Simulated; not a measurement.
## The substitutional impurity Ca_Ce in Cs2CeCl6 (P-3m1) at charge 0

Wanted: the geometry of Ca_Ce at charge 0 in Cs2CeCl6 (P-3m1), and the states that it brings. We take a cell of 54 host atoms with 1 Ce taken out and 1 Ca put in.

Method: plane-wave PAW DFT, PBEsol+U (5 eV) and PBE0; relaxation and single points of a defect supercell.

This is a report of a sequence of runs, with most program output left out.

In doubt: a part-filled 4f shell, where there is one, can sit in one of many states, so energies may not be the lowest and differences between runs may mislead; derivatives with an open 4f shell can jump between states, which bears on forces and vibrations.

## (1) The structure

The cell holds 54 atoms: 12 Cs, 5 Ce, 36 Cl and 1 Ca. Cell: a = 12.867 Å, b = 12.867 Å, c = 12.031 Å, α = 90.0°, β = 90.0°, γ = 120.0°. It derives from Cs2CeCl6 (space group P-3m1). Nearest the centre at fractional (0.333, 0.667, 0.500): Ca35 at 0.00 Å, Cl14 at 2.61 Å, Cl46 at 2.61 Å, Cl16 at 2.61 Å, Cl53 at 2.61 Å, Cl11 at 2.61 Å, Cl50 at 2.61 Å, Cs28 at 4.57 Å.

Structure file:

```xyz
54
Lattice="11.1430 6.4334 0.0000 -11.1430 6.4334 0.0000 0.0000 0.0000 12.0314" Properties=species:S:1:pos:R:3 pbc="T T T"
Cs   -7.4286    4.2889    1.5885
Cs    0.0000    4.2889    1.5885
Cs    7.4286    4.2889    1.5885
Cs   -3.7143    2.1445    4.4272
Cs    3.7143    2.1445    4.4272
Cs    0.0000    8.5778    4.4272
Ce    0.0000    0.0000    0.0000
Ce   -3.7143    6.4334    0.0000
Ce    3.7143    6.4334    0.0000
Cl    0.0000    2.1776    4.5753
Cl   -3.7143    8.6110    4.5753
Cl    3.7143    8.6110    4.5753
Cl   -9.2571    5.3446    4.5753
Cl   -1.8284    5.3446    4.5753
Cl    5.6002    5.3446    4.5753
Cl   -5.6002    5.3446    4.5753
Cl    1.8284    5.3446    4.5753
Cl    9.2571    5.3446    4.5753
Cl   -3.7143    4.2558    1.4404
Cl    3.7143    4.2558    1.4404
Cl    0.0000   10.6892    1.4404
Cl   -1.8859    1.0888    1.4404
Cl   -5.6002    7.5222    1.4404
Cl    1.8284    7.5222    1.4404
Cl    1.8859    1.0888    1.4404
Cl   -1.8284    7.5222    1.4404
Cl    5.6002    7.5222    1.4404
Cs   -7.4286    4.2889    7.6042
Cs    0.0000    4.2889    7.6042
Cs    7.4286    4.2889    7.6042
Cs   -3.7143    2.1445   10.4429
Cs    3.7143    2.1445   10.4429
Cs    0.0000    8.5778   10.4429
Ce    0.0000    0.0000    6.0157
Ca   -3.7143    6.4334    6.0157
Ce    3.7143    6.4334    6.0157
Cl    0.0000    2.1776   10.5910
Cl   -3.7143    8.6110   10.5910
Cl    3.7143    8.6110   10.5910
Cl   -9.2571    5.3446   10.5910
Cl   -1.8284    5.3446   10.5910
Cl    5.6002    5.3446   10.5910
Cl   -5.6002    5.3446   10.5910
Cl    1.8284    5.3446   10.5910
Cl    9.2571    5.3446   10.5910
Cl   -3.7143    4.2558    7.4561
Cl    3.7143    4.2558    7.4561
Cl    0.0000   10.6892    7.4561
Cl   -1.8859    1.0888    7.4561
Cl   -5.6002    7.5222    7.4561
Cl    1.8284    7.5222    7.4561
Cl    1.8859    1.0888    7.4561
Cl   -1.8284    7.5222    7.4561
Cl    5.6002    7.5222    7.4561
```

Known beforehand: the electronic dielectric constant, (3.27, 3.27, 3.08), and the static one, (9.02, 9.02, 7.33), from a response run on this crystal (DFPT, PBEsol+U) at that run's own cell.

The cell's shortest repeat is 12.0 Å.

The total moment is held at 2 μB.

## (2) Relaxation, PBEsol+U (5 eV)

Random displacements of about 0.05 Å break the site symmetry at the start, so that the relaxation can reach a distorted minimum if there is one. Forces are taken at the zone centre alone. The moment is locked at 2 μB to get this spin state; other moments, where tried, are runs of their own.

A first try with fixed occupations did not converge (100 cycles in all, 72 s). This run has a Fermi–Dirac width of 0.01 eV.

The input, q0_M2.relax_smeared/input.yaml:

```yaml
crystal:
  lattice:
    - [11.14295286, 6.43338689, 0.0]
    - [-11.1429529, 6.4333868, 0.0]
    - [0.0, 0.0, 6.01569771]
  atoms:
    - { symbol: Cs, position: [0.0, 0.666667, 0.264066] }
    - { symbol: Cs, position: [0.333333, 0.333333, 0.264066] }
    - { symbol: Cs, position: [0.666667, 0.0, 0.264066] }
    - { symbol: Cs, position: [0.0, 0.333333, 0.735934] }
    - { symbol: Cs, position: [0.333333, 0.0, 0.735934] }
    - { symbol: Cs, position: [0.666667, 0.666667, 0.735934] }
    - { symbol: Ce, position: [0.0, 0.0, 0.0] }
    - { symbol: Ce, position: [0.333333, 0.666667, 0.0] }
[... 15 atom lines left out ...]
    - { symbol: Cl, position: [0.666667, 0.502577, 0.239438] }
    - { symbol: Cl, position: [0.169244, 0.0, 0.239438] }
    - { symbol: Cl, position: [0.502577, 0.666667, 0.239438] }
    - { symbol: Cl, position: [0.83591, 0.333333, 0.239438] }
  supercell: [1, 1, 2]
  defects: [{ substitution: { at: 34, symbol: Ca } }]
basis:
  ecutwfc: 420
  xc_grid: 2
hamiltonian:
  xc: pbesol
  hubbard:
    sites: [{ species: Ce, l: f, u_eff: 5.0 }]
    projectors: ortho-atomic
  pseudopotentials: { kind: paw, paw: { folder: soft_1 }, xc_functional: pbe }
kpoints:
  mp_grid: { grid: [1, 1, 1] }
magnetization:
  spin_polarized: true
  initial_magnetization: 2
  spin_locking: { lock_magnetization: hard }
scf:
  occupations: { method: fermi_dirac, width: 0.01 }
  max_iter: 100
output:
  forces: true
  charged_corrections:
    epsilon: [3.27, 3.27, 3.08]
    static_epsilon: [9.02, 9.02, 7.33]
    defect_position: [0.333333, 0.666667, 0.5]
relax:
  f_tol: 0.02
  max_steps: 60
  random_displacement: { amplitude: 0.05, seed: 8716 }
checkpoint:
  write: "../q0_M2.relax_smeared.run"
  compress: false
  write_wavefunctions: true
  write_every: 100000
```

The run is started by

```
$ dft run input.yaml --threads 8 --pin off --max-ram 17899MiB --backend cpu --events-out ev --progress --plain --runs-dir out
```

Wall time 4.8 min (8 threads of Arm Neoverse V2, shared host); peak memory 3.1 GiB.

Relaxation path:

```
step  energy less that of the first step (eV)  largest force component (eV/Å)
   1                                   0.0000                          0.9036
   2                                  -0.2800                          0.1699
   3                                  -0.3154                          0.1040
   4                                  -0.3337                          0.0891
   5                                  -0.3593                          0.0925
   6                                  -0.3877                          0.0860
   7                                  -0.4400                          0.2233
   8                                  -0.4845                          0.5051
   9                                  -0.5810                          0.3697
  10                                  -0.6654                          0.1407
  11                                  -0.6797                          0.1427
  12                                  -0.6894                          0.1039
  13                                  -0.7075                          0.0299
  14                                  -0.7090                          0.0120
```

The atoms that moved most (Å, from the sites as typed, ahead of the random displacement, the mean shift of all atoms taken out):

```csv
atom,dx,dy,dz,length
Cl14,-0.227,-0.542,0.628,0.860
Cl53,-0.218,0.525,-0.619,0.841
Ca35,-0.378,-0.001,0.002,0.378
Cl11,0.315,0.039,0.097,0.332
Cl46,0.310,-0.034,-0.081,0.322
Cl50,-0.220,0.092,0.059,0.246
Cl16,-0.220,-0.095,-0.054,0.246
Cs6,0.134,0.118,-0.119,0.215
```

The largest force component ends at 0.0120 eV/Å, within the tolerance of 0.02 eV/Å. The energy fell by 0.71 eV, counted from the randomly displaced start.

Neighbours of Ca35 at the end:

| atom | distance (Å) |
| --- | --- |
| Cl50 | 2.573 |
| Cl16 | 2.573 |
| Cl11 | 2.684 |
| Cl46 | 2.685 |
| Cl53 | 2.733 |
| Cl14 | 2.733 |
| Cs28 | 4.233 |
| Cs5 | 4.237 |

Among the atoms that came to bonding distance: Cl11–Cl53 2.62 Å (from 3.61); Cl46–Cl14 2.62 Å (from 3.61).

## (3) Levels and charges at this geometry

The energy is taken again at one point at (¼, ¼, ¼), on the same structure. This run also reports how far each state near the gap is spread, and the spin density at the nuclei.

The sampling is now one point at (¼, ¼, ¼).

The input, q0_M2.semi/input.yaml:

```yaml
crystal:
  checkpoint: "../q0_M2.relax_smeared.run"
  host: checkpoint
basis:
  ecutwfc: 420
  xc_grid: 2
hamiltonian:
  xc: pbesol
  hubbard:
    sites: [{ species: Ce, l: f, u_eff: 5.0 }]
    projectors: ortho-atomic
  pseudopotentials: { kind: paw, paw: { folder: soft_1 }, xc_functional: pbe }
kpoints:
  mp_grid: { grid: [1, 1, 1], shift: [0.25, 0.25, 0.25] }
magnetization:
  spin_polarized: true
  initial_magnetization: 2
  spin_locking: { lock_magnetization: hard }
scf:
  occupations: { method: fermi_dirac, width: 0.01 }
  max_iter: 100
output:
  forces: true
  charged_corrections:
    epsilon: [3.27, 3.27, 3.08]
    static_epsilon: [9.02, 9.02, 7.33]
    defect_position: [0.333333, 0.666667, 0.5]
  eigenvalues: true
  eigenstates: { localisation: true }
  populations: true
  efg: {}
  write_density: true
  write_potential: true
  volumetric_format: npy
checkpoint:
  read: "../q0_M2.relax_smeared.run"
  write: "../q0_M2.semi.run"
  compress: false
  write_wavefunctions: false
  write_every: 100000
```

The job ended after 47 s (8 threads; peak memory 4.8 GiB).

Under PBEsol+U (5 eV) at one point at (¼, ¼, ¼) the largest force component on this structure is 0.02 eV/Å.

States next to the filling edge at the first k-point, on the run's own zero (eigenstates.tsv). The participation number counts the atoms that a state is spread over, of 54; bands count from 0.

```csv
spin,band,energy (eV),occupation,participation,largest share on,share
down,208,2.197,1.00,22.1,Cl10,0.10
down,209,2.258,1.00,14.7,Cl10,0.12
down,210,2.336,1.00,4.6,Cl50,0.34
down,211,2.386,1.00,4.3,Cl50,0.34
down,212,2.457,1.00,3.8,Cl16,0.37
down,213,2.609,1.00,3.1,Cl16,0.41
down,214,3.273,0.00,2.8,Cl53,0.43
down,215,3.302,0.00,2.9,Cl14,0.42
down,216,4.254,0.00,2.6,Ce8,0.58
down,217,4.261,0.00,3.1,Ce8,0.47
down,218,4.275,0.00,4.0,Ce7,0.40
up,210,2.304,1.00,6.6,Cl50,0.27
up,211,2.342,1.00,7.0,Cl16,0.25
up,212,2.359,1.00,7.4,Cl50,0.26
up,213,2.411,1.00,8.2,Cl16,0.18
up,214,2.457,1.00,4.4,Cl16,0.33
up,215,2.602,1.00,3.0,Cl16,0.41
up,216,4.254,0.00,2.5,Ce8,0.58
up,217,4.260,0.00,3.0,Ce8,0.50
up,218,4.271,0.00,3.1,Ce8,0.51
up,219,4.283,0.00,4.5,Ce8,0.33
up,220,4.287,0.00,3.5,Ce7,0.41
```

Under PBEsol+U (5 eV) at one point at (¼, ¼, ¼), the highest filled state is spin down, spread over 3 of 54 atoms, and the lowest empty one, 0.66 eV above it, is spin down, spread over 3 of 54 atoms.

Valence electrons by atom (Löwdin), nearest atoms first, with the excess over far atoms of the same element, which can also hold differences between inequivalent host sites (the log counts sites from 0):

```
atom  distance from the centre (Å)  electrons  excess
Ca35                          0.38      8.349       -
Cl53                          2.46      7.334   0.011
Cl14                          2.47      7.335   0.012
Cl11                          2.61      7.343   0.020
Cl46                          2.62      7.342   0.020
Cl50                          2.84      7.698   0.376
Cl16                          2.84      7.698   0.375
 Cs5                          4.54      8.222   0.005
```

The largest moments in the atoms' spheres: Cl53 0.41, Cl14 0.41, Cl46 0.40, Cl11 0.40, Cl43 0.01, Cl23 0.01 μB.

Contact couplings A = (2/3) μ0 ge μB gN μN ρs / (2S h), for each element's most abundant magnetic isotope:

| atom | isotope | distance from the centre (Å) | contact spin density (e/Å³) | A (MHz) |
| --- | --- | --- | --- | --- |
| Cl46 | 35Cl | 2.62 | 0.780 | 25.3 |
| Cl11 | 35Cl | 2.61 | 0.776 | 25.2 |
| Cl14 | 35Cl | 2.47 | 0.695 | 22.6 |
| Cl53 | 35Cl | 2.46 | 0.692 | 22.5 |
| Cs3 | 133Cs | 6.19 | 0.0700 | 3.1 |
| Cs31 | 133Cs | 6.21 | 0.0695 | 3.0 |
| Cs6 | 133Cs | 4.78 | -0.0493 | -2.2 |
| Cs29 | 133Cs | 4.78 | -0.0489 | -2.1 |
| Ca35 | 43Ca | 0.38 | -0.0920 | 2.1 |
| Cs30 | 133Cs | 4.65 | -0.0464 | -2.0 |

Spin density in the ac plane at fractional y = 0.667, through the centre, with atoms of Cs and Ce and Cl and Ca within 0.45 Å of it.

Ten even steps from '0' (0.00 e/Å³) to '9' (0.19 e/Å³), each cell a mean:
```
000000000000000000000000000000000000
000000000000000000000000000000000000
000000000000000000000000000000000000
000000000000000000000000000000000000
000000000000000000000000000000000000
000000000000000000000000000000000000
000000000000000000000000000000000000
000000000000000001111000000000000000
000000000000000013663100000000000000
000000000000000003994100000000000000
000000000000000000110000000000000000
000000000000000001100000000000000000
000000000000000000000000000000000000
000000000000000000000000000000000000
000000000000000000000000000000000000
000000000000000000000000000000000000
000000000000000000000000000000000000
000000000000000000000000000000000000
000000000000000000000000000000000000
000000000000000000000000000000000000
000000000000000000000000000000000000
000000000000000000000000000000000000
000000000000000000000000000000000000
000000000000000000000000000000000000
```
Columns run along a (12.9 Å), rows up along c (12.0 Å). Atoms in or near the plane, at fractional coordinates: Cs at (0.01, 0.13), Cs at (0.68, 0.36), Ce at (0.34, 0.00), Cl at (0.15, 0.38), Cl at (0.50, 0.12), Cs at (0.01, 0.62), Cs at (0.67, 0.87), Ca at (0.32, 0.50), Cl at (0.17, 0.88).

Electrostatic potential energy in the ac plane at fractional y = 0.667, through the centre, with atoms of Cs and Ce and Cl and Ca within 0.45 Å of it. With pseudopotentials it is smooth inside the atoms' cores, unlike the true potential.

Values in eV, 13 rows by 16 columns, each cell a mean:
```
  9   7  -6  -4 -14 -30 -18   4   8   3  -8  -6   5   9   9   9
  9   2 -32 -25   3   1   4   8   7  -6 -19 -19  -1   8   9   9
  8   7  -3   1   9   9   9   9   8   1 -12 -11   4   8   9   8
 -4   5   8   9  10   9  10   9   9   8   6   7   8   8   6  -2
-19  -5   7   8   7   7   8   5   1   8   9   9   9   8   0 -19
-16  -1   7   5  -9 -11   4  -9 -24   4   9   9   9   8   3 -14
  6   8   7   2 -28 -31  -1   5   2   7   6   6   8   9   8   6
  9  -5 -26  -5  -2  -4   5   8   8   1 -15 -15   1   8   9   9
  9  -6 -26  -3   8   8   9   9   8  -3 -19 -19  -3   8   9   9
  4   7   8   9  10  10  10   9   8   6  -3  -3   5   8   8   5
-17  -4   8   9   9   8   8  -5 -14   5   8   8   9   8   4 -14
-19  -7   7   7   2  -5   0 -20 -31   0   9   9   9   8   2 -17
 -2   5   8   5 -19 -33 -22   1   2   8   8   8   9   9   7   1
```
Columns run along a (12.9 Å; values clipped at the 3rd and 97th percentile), rows up along c (12.0 Å). Atoms in or near the plane, at fractional coordinates: Cs at (0.01, 0.13), Cs at (0.68, 0.36), Ce at (0.34, 0.00), Cl at (0.15, 0.38), Cl at (0.50, 0.12), Cs at (0.01, 0.62), Cs at (0.67, 0.87), Ca at (0.32, 0.50), Cl at (0.17, 0.88).

Valence density in the ac plane at fractional y = 0.667, through the centre, with atoms of Cs and Ce and Cl and Ca within 0.45 Å of it. It is the smooth field of the valence electrons, not physical close to the nuclei.

Values in e/Å³, 13 rows by 16 columns, each cell a mean:
```
0.0 0.2 0.7 0.7 0.9 1.7 1.0 0.1 0.0 0.2 0.6 0.5 0.1 0.0 0.0 0.0
0.0 0.4 1.4 1.4 0.3 0.2 0.1 0.1 0.0 0.5 0.6 0.8 0.3 0.0 0.0 0.0
0.0 0.1 0.6 0.5 0.1 0.0 0.0 0.0 0.0 0.2 0.8 0.7 0.2 0.0 0.0 0.0
0.4 0.1 0.0 0.0 0.0 0.0 0.0 0.0 0.0 0.0 0.1 0.1 0.0 0.0 0.1 0.4
0.7 0.5 0.0 0.0 0.0 0.0 0.0 0.3 0.4 0.1 0.0 0.0 0.0 0.0 0.3 0.9
0.8 0.3 0.0 0.1 0.8 0.9 0.2 0.9 1.3 0.4 0.0 0.0 0.0 0.0 0.2 0.8
0.1 0.1 0.2 0.2 3.1 3.6 0.3 0.3 0.4 0.2 0.1 0.1 0.0 0.0 0.0 0.1
0.1 0.8 1.3 0.7 0.4 0.4 0.1 0.0 0.0 0.3 0.8 0.8 0.2 0.0 0.0 0.0
0.1 0.8 1.3 0.7 0.1 0.0 0.0 0.0 0.0 0.4 0.7 0.7 0.4 0.0 0.0 0.0
0.2 0.1 0.2 0.1 0.0 0.0 0.0 0.0 0.1 0.1 0.4 0.4 0.1 0.0 0.0 0.1
0.8 0.4 0.0 0.0 0.0 0.0 0.1 0.7 1.0 0.3 0.0 0.0 0.0 0.0 0.2 0.8
0.6 0.6 0.0 0.0 0.1 0.4 0.3 1.2 1.4 0.5 0.0 0.0 0.0 0.0 0.2 0.9
0.4 0.1 0.1 0.1 1.0 2.0 1.2 0.4 0.4 0.1 0.0 0.0 0.0 0.0 0.0 0.3
```
Columns run along a (12.9 Å), rows up along c (12.0 Å). Atoms in or near the plane, at fractional coordinates: Cs at (0.01, 0.13), Cs at (0.68, 0.36), Ce at (0.34, 0.00), Cl at (0.15, 0.38), Cl at (0.50, 0.12), Cs at (0.01, 0.62), Cs at (0.67, 0.87), Ca at (0.32, 0.50), Cl at (0.17, 0.88).

(Part 1 of 2 ends here.)

[Logs are printed without paths, hosts, clocks, repeated set-up lines and the standing remarks that a program may print on its own settings, such as how far it seeks lower states.]

[Hosts, paths, dates, database ids (printed as entryN), source tags and the programs' standing remarks are cut or masked in the printed files.]

[A defect's name tells the site on which it was built; relaxed atoms can leave that site.]

[For some hosts the program warned that the k-mesh of the response run may be too coarse for force constants and the static dielectric constant; such warnings are not shown here.]
